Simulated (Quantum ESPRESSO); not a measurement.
**CuF2: which magnetic order is lowest**

Does CuF2 prefer parallel or opposed moments, or none?

Calculated with Quantum ESPRESSO 7.5; PBE with U = 6 eV on Cu d (ortho-atomic projectors); plane waves with GBRV 1.5 PBE potentials, no spin-orbit coupling.

**1. Set-up**

Symmetry: P2_1/c, No. 14, monoclinic system. Conventional cell: a = 3.320 Å, b = 4.540 Å, c = 5.343 Å, α = 90.00°, β = 121.44°, γ = 90.00°. Nearest to Cu lie 6 F at 1.91 to 2.31 Å. Nearest to F lie 3 Cu at 1.91 to 2.31 Å. Farther neighbours and most contacts between anions are not listed.

The cell comes from the Crystallography Open Database.

**2. Start 1: ferro ++**

The signs are those of the starting moments on the seeded atoms, the atoms that are given a moment.

pw.in

```
&CONTROL
  calculation = 'scf'
  prefix = 'pwscf'
  outdir = './tmp'
  pseudo_dir = './pseudo'
  disk_io = 'nowf'
/
&SYSTEM
  ibrav = 0
  celldm(1) = 8
  nat = 6
  ntyp = 2
  ecutwfc = 40
  ecutrho = 280
  nbnd = 45
  occupations = 'smearing'
  smearing = 'fd'
  degauss = 0.00367493
  nspin = 2
  starting_magnetization(1) = 0.0526
  starting_magnetization(2) = 0
/
&ELECTRONS
  conv_thr = 1.2d-08
  electron_maxstep = 150
  mixing_beta = 0.3
/
ATOMIC_SPECIES
Cu     63.5460 cu_pbe_v1.2.uspp.F.UPF
F      18.9984 f_pbe_v1.4.uspp.F.UPF
CELL_PARAMETERS alat
   0.7842363417197    0.0000000000000    0.0000000000000
   0.0000000000000    1.0724195757251    0.0000000000000
  -0.6583022279400    0.0000000000000    1.0768918614287
ATOMIC_POSITIONS crystal
Cu      0.0000000000    0.0000000000    0.0000000000
Cu      0.0000000000    0.5000000000    0.5000000000
F       0.2560000000    0.3000000000    0.3000000000
F       0.7440000000    0.8000000000    0.2000000000
F       0.7440000000    0.7000000000    0.7000000000
F       0.2560000000    0.2000000000    0.8000000000
K_POINTS automatic
8 8 8 0 0 0
HUBBARD {ortho-atomic}
U Cu-3d 6.0000
```

Started as:

```console
$ OMP_NUM_THREADS=1 mpirun -n 4 pw.x -nk 4 -in pw.in > pw.out
```

The log of the run:

```text
Program PWSCF v.7.5 starts

     Message from routine setup:
     using ibrav=0 with symmetry is DISCOURAGED, use correct ibrav instead

     K-points division:     npool     =       4
     Subspace diagonalization in iterative solution of the eigenvalue problem:

     G-vector sticks info
     --------------------
     sticks:   dense  smooth     PW     G-vecs:    dense   smooth      PW
     Sum        1201     691    225                36723    15901    2969

     Using Slab Decomposition

     bravais-lattice index     =            0
     lattice parameter (alat)  =       8.0000  a.u.
     unit-cell volume          =     463.7178 (a.u.)^3
     number of atoms/cell      =            6
     number of atomic types    =            2
     number of electrons       =        66.00
     number of Kohn-Sham states=           45
     kinetic-energy cutoff     =      40.0000  Ry
     charge density cutoff     =     280.0000  Ry
     scf convergence threshold =      1.2E-08
     mixing beta               =       0.3000
     number of iterations used =            8  plain     mixing
     Exchange-correlation=  SLA  PW   PBX  PBC
                           (   1   4   3   4   0   0   0)
     Hubbard projectors: ortho-atomic
     Hubbard parameters of DFT+U (Dudarev formulation) in eV:
     U(Cu-3d) =  6.0000

     Internal variables: lda_plus_u =T, lda_plus_u_kind = 0

     Internal variables: orbital_resolved =F, hub_pot_fix =F, apply_U = F

     celldm(1)=   8.000000  celldm(2)=   0.000000  celldm(3)=   0.000000
     celldm(4)=   0.000000  celldm(5)=   0.000000  celldm(6)=   0.000000

     crystal axes: (cart. coord. in units of alat)
               a(1) = (   0.784236   0.000000   0.000000 )
               a(2) = (   0.000000   1.072420   0.000000 )
               a(3) = (  -0.658302   0.000000   1.076892 )

     reciprocal axes: (cart. coord. in units 2 pi/alat)
               b(1) = (  1.275126 -0.000000  0.779482 )
               b(2) = (  0.000000  0.932471 -0.000000 )
               b(3) = (  0.000000  0.000000  0.928598 )

     PseudoPot. # 1 for Cu read from file:
     cu_pbe_v1.2.uspp.F.UPF
     Pseudo is Ultrasoft + core correction, Zval = 19.0
     Generated by new atomic code, or converted to UPF format
     Using radial grid of  867 points,  6 beta functions with:
                l(1) =   0
                l(2) =   0
                l(3) =   1
                l(4) =   1
                l(5) =   2
                l(6) =   2
     Q(r) pseudized with  8 coefficients,  rinner =    1.150   1.150   1.150
                                                       1.150   1.150

     PseudoPot. # 2 for F  read from file:
     f_pbe_v1.4.uspp.F.UPF
     Pseudo is Ultrasoft, Zval =  7.0
     Generated by new atomic code, or converted to UPF format
     Using radial grid of  799 points,  4 beta functions with:
                l(1) =   0
                l(2) =   0
                l(3) =   1
                l(4) =   1
     Q(r) pseudized with  8 coefficients,  rinner =    0.950   0.950   0.950

     atomic species   valence    mass     pseudopotential
     Cu               19.00    63.54600     Cu( 1.00)
     F                 7.00    18.99840     F ( 1.00)

     Starting magnetic structure
     atomic species   magnetization
     Cu              0.053
     F               0.000

      4 Sym. Ops., with inversion, found ( 2 have fractional translation)

   Cartesian axes

     site n.     atom                  positions (alat units)
         1        Cu     tau(   1) = (   0.0000000   0.0000000   0.0000000  )
         2        Cu     tau(   2) = (  -0.3291511   0.5362098   0.5384459  )
         3        F      tau(   3) = (   0.0032738   0.3217259   0.3230676  )
         4        F      tau(   4) = (   0.4518114   0.8579357   0.2153784  )
         5        F      tau(   5) = (   0.1226603   0.7506937   0.7538243  )
         6        F      tau(   6) = (  -0.3258773   0.2144839   0.8615135  )

     number of k points=   170  Fermi-Dirac smearing, width (Ry)=  0.0037

     Number of k-points >= 100: set verbosity='high' to print them.

     Dense  grid:    36723 G-vectors     FFT dimensions: (  36,  48,  54)

     Smooth grid:    15901 G-vectors     FFT dimensions: (  25,  36,  48)

     Generating pointlists ...
     new r_m :   0.1858 (alat units)  1.4865 (a.u.) for type    1
     new r_m :   0.1858 (alat units)  1.4865 (a.u.) for type    2

     Initial potential from superposition of free atoms

     starting charge      64.0000, renormalised to      66.0000

     STARTING HUBBARD OCCUPATIONS:

     =================== HUBBARD OCCUPATIONS ===================
     ------------------------ ATOM    1 ------------------------
     Tr[ns(  1)] (up, down, total) =   5.00000  3.00000  8.00000
     Atomic magnetic moment for atom   1 =   2.00000
     [... lines left out ...]
     ------------------------ ATOM    2 ------------------------
     Tr[ns(  2)] (up, down, total) =   5.00000  3.00000  8.00000
     Atomic magnetic moment for atom   2 =   2.00000
     [... lines left out ...]
     Number of occupied Hubbard levels =   16.0000

     Atomic wfc used for Hubbard projectors are orthogonalized

     Starting wfcs are   42 randomized atomic wfcs +    3 random wfcs

     Self-consistent Calculation

     iteration #  1     ecut=    40.00 Ry     beta= 0.30
     Davidson diagonalization with overlap
     ethr =  1.00E-02,  avg # of iterations =  5.6

     =================== HUBBARD OCCUPATIONS ===================
     ------------------------ ATOM    1 ------------------------
     Tr[ns(  1)] (up, down, total) =   4.93053  4.08171  9.01224
     Atomic magnetic moment for atom   1 =   0.84882
     [... lines left out ...]
     ------------------------ ATOM    2 ------------------------
     Tr[ns(  2)] (up, down, total) =   4.93053  4.08171  9.01224
     Atomic magnetic moment for atom   2 =   0.84882
     [... lines left out ...]
     Number of occupied Hubbard levels =   18.0245

     Threshold (ethr) on eigenvalues was too large:
     Diagonalizing with lowered threshold

     Davidson diagonalization with overlap
     ethr =  9.45E-04,  avg # of iterations =  1.1

     total energy              =   -1001.72381745 Ry
     estimated scf accuracy    <       0.69839453 Ry

     total magnetization       =     2.00 Bohr mag/cell
     absolute magnetization    =     2.14 Bohr mag/cell

     iteration #  2     ecut=    40.00 Ry     beta= 0.30
     Davidson diagonalization with overlap
     ethr =  1.06E-03,  avg # of iterations =  2.0

     total energy              =   -1001.91509341 Ry
     estimated scf accuracy    <       0.07485726 Ry

     total magnetization       =     2.00 Bohr mag/cell
     absolute magnetization    =     2.06 Bohr mag/cell

     iteration #  3     ecut=    40.00 Ry     beta= 0.30
     Davidson diagonalization with overlap
     ethr =  1.13E-04,  avg # of iterations =  1.3

     total energy              =   -1001.92369730 Ry
     estimated scf accuracy    <       0.03813016 Ry

     total magnetization       =     2.00 Bohr mag/cell
     absolute magnetization    =     2.07 Bohr mag/cell

     [... further iterations left out ...]

     iteration # 14     ecut=    40.00 Ry     beta= 0.30
     Davidson diagonalization with overlap
     ethr =  1.17E-10,  avg # of iterations =  1.1

     total energy              =   -1001.92719749 Ry
     estimated scf accuracy    <       0.00000005 Ry

     total magnetization       =     2.00 Bohr mag/cell
     absolute magnetization    =     2.11 Bohr mag/cell

     iteration # 15     ecut=    40.00 Ry     beta= 0.30
     Davidson diagonalization with overlap
     ethr =  6.96E-11,  avg # of iterations =  2.3

     total energy              =   -1001.92719759 Ry
     estimated scf accuracy    <       0.00000005 Ry

     total magnetization       =     2.00 Bohr mag/cell
     absolute magnetization    =     2.11 Bohr mag/cell

     iteration # 16     ecut=    40.00 Ry     beta= 0.30
     Davidson diagonalization with overlap
     ethr =  6.96E-11,  avg # of iterations =  2.2

     total energy              =   -1001.92719755 Ry
     estimated scf accuracy    <       0.00000002 Ry

     total magnetization       =     2.00 Bohr mag/cell
     absolute magnetization    =     2.11 Bohr mag/cell

     iteration # 17     ecut=    40.00 Ry     beta= 0.30
     Davidson diagonalization with overlap
     ethr =  2.63E-11,  avg # of iterations =  2.0

     Magnetic moment per site  (integrated on atomic sphere of radius R)
     atom   1 (R=0.186)  charge= 16.2545  magn=  0.8259
     atom   2 (R=0.186)  charge= 16.2545  magn=  0.8259
     atom   3 (R=0.186)  charge=  6.3429  magn=  0.0780
     atom   4 (R=0.186)  charge=  6.3429  magn=  0.0780
     atom   5 (R=0.186)  charge=  6.3429  magn=  0.0780
     atom   6 (R=0.186)  charge=  6.3429  magn=  0.0780

     End of self-consistent calculation

     =================== HUBBARD OCCUPATIONS ===================
     ------------------------ ATOM    1 ------------------------
     Tr[ns(  1)] (up, down, total) =   4.96960  4.13915  9.10875
     Atomic magnetic moment for atom   1 =   0.83045
     [... lines left out ...]
     ------------------------ ATOM    2 ------------------------
     Tr[ns(  2)] (up, down, total) =   4.96960  4.13915  9.10875
     Atomic magnetic moment for atom   2 =   0.83045
     [... lines left out ...]
     Number of occupied Hubbard levels =   18.2175

     Number of k-points >= 100: set verbosity='high' to print the bands.

     the Fermi energy is     5.9197 ev

!    total energy              =   -1001.92719767 Ry
     estimated scf accuracy    <          8.5E-10 Ry
     smearing contrib. (-TS)   =      -0.00000000 Ry
     internal energy E=F+TS    =   -1001.92719767 Ry

     The total energy is F=E-TS. E is the sum of the following terms:
     one-electron contribution =    -791.55038455 Ry
     hartree contribution      =     426.20282622 Ry
     xc contribution           =    -115.06577221 Ry
     ewald contribution        =    -521.60838012 Ry
     Hubbard energy            =       0.09451300 Ry

     total magnetization       =     2.00 Bohr mag/cell
     absolute magnetization    =     2.11 Bohr mag/cell

     convergence has been achieved in  17 iterations

=------------------------------------------------------------------------------=
   JOB DONE.
=------------------------------------------------------------------------------=
```

Run time: 3.9 min. Hardware: 4 MPI ranks of Arm Neoverse V1, shared host; peak memory 0.95 GiB.

Spin moment in the atom's sphere by atom:

```csv
atom,spin moment in the atom's sphere (μB)
Cu1,0.826
Cu2,0.826
F3,0.078
F4,0.078
F5,0.078
F6,0.078
```

Read from the output:

* smearing term TS: 6.63e-12 eV
* magnetization: 2 μB
* absolute magnetization: 2.111 μB
* final state: ferromagnetic

(Part 1 of 3 ends here.)

[Logs and program files are shortened in this print: banners, set-up blocks, solver, clock and traceback lines can be left out without a mark of their own.]

[Logs are printed without paths, hosts, clocks, repeated set-up lines and the standing remarks that a program may print on its own settings, such as how far it seeks lower states.]

[Hosts, paths, dates, database ids (printed as entryN), source tags and the programs' standing remarks are cut or masked in the printed files.]

[Where a cell is said to come from a database of computed structures, the database is the Materials Project.]
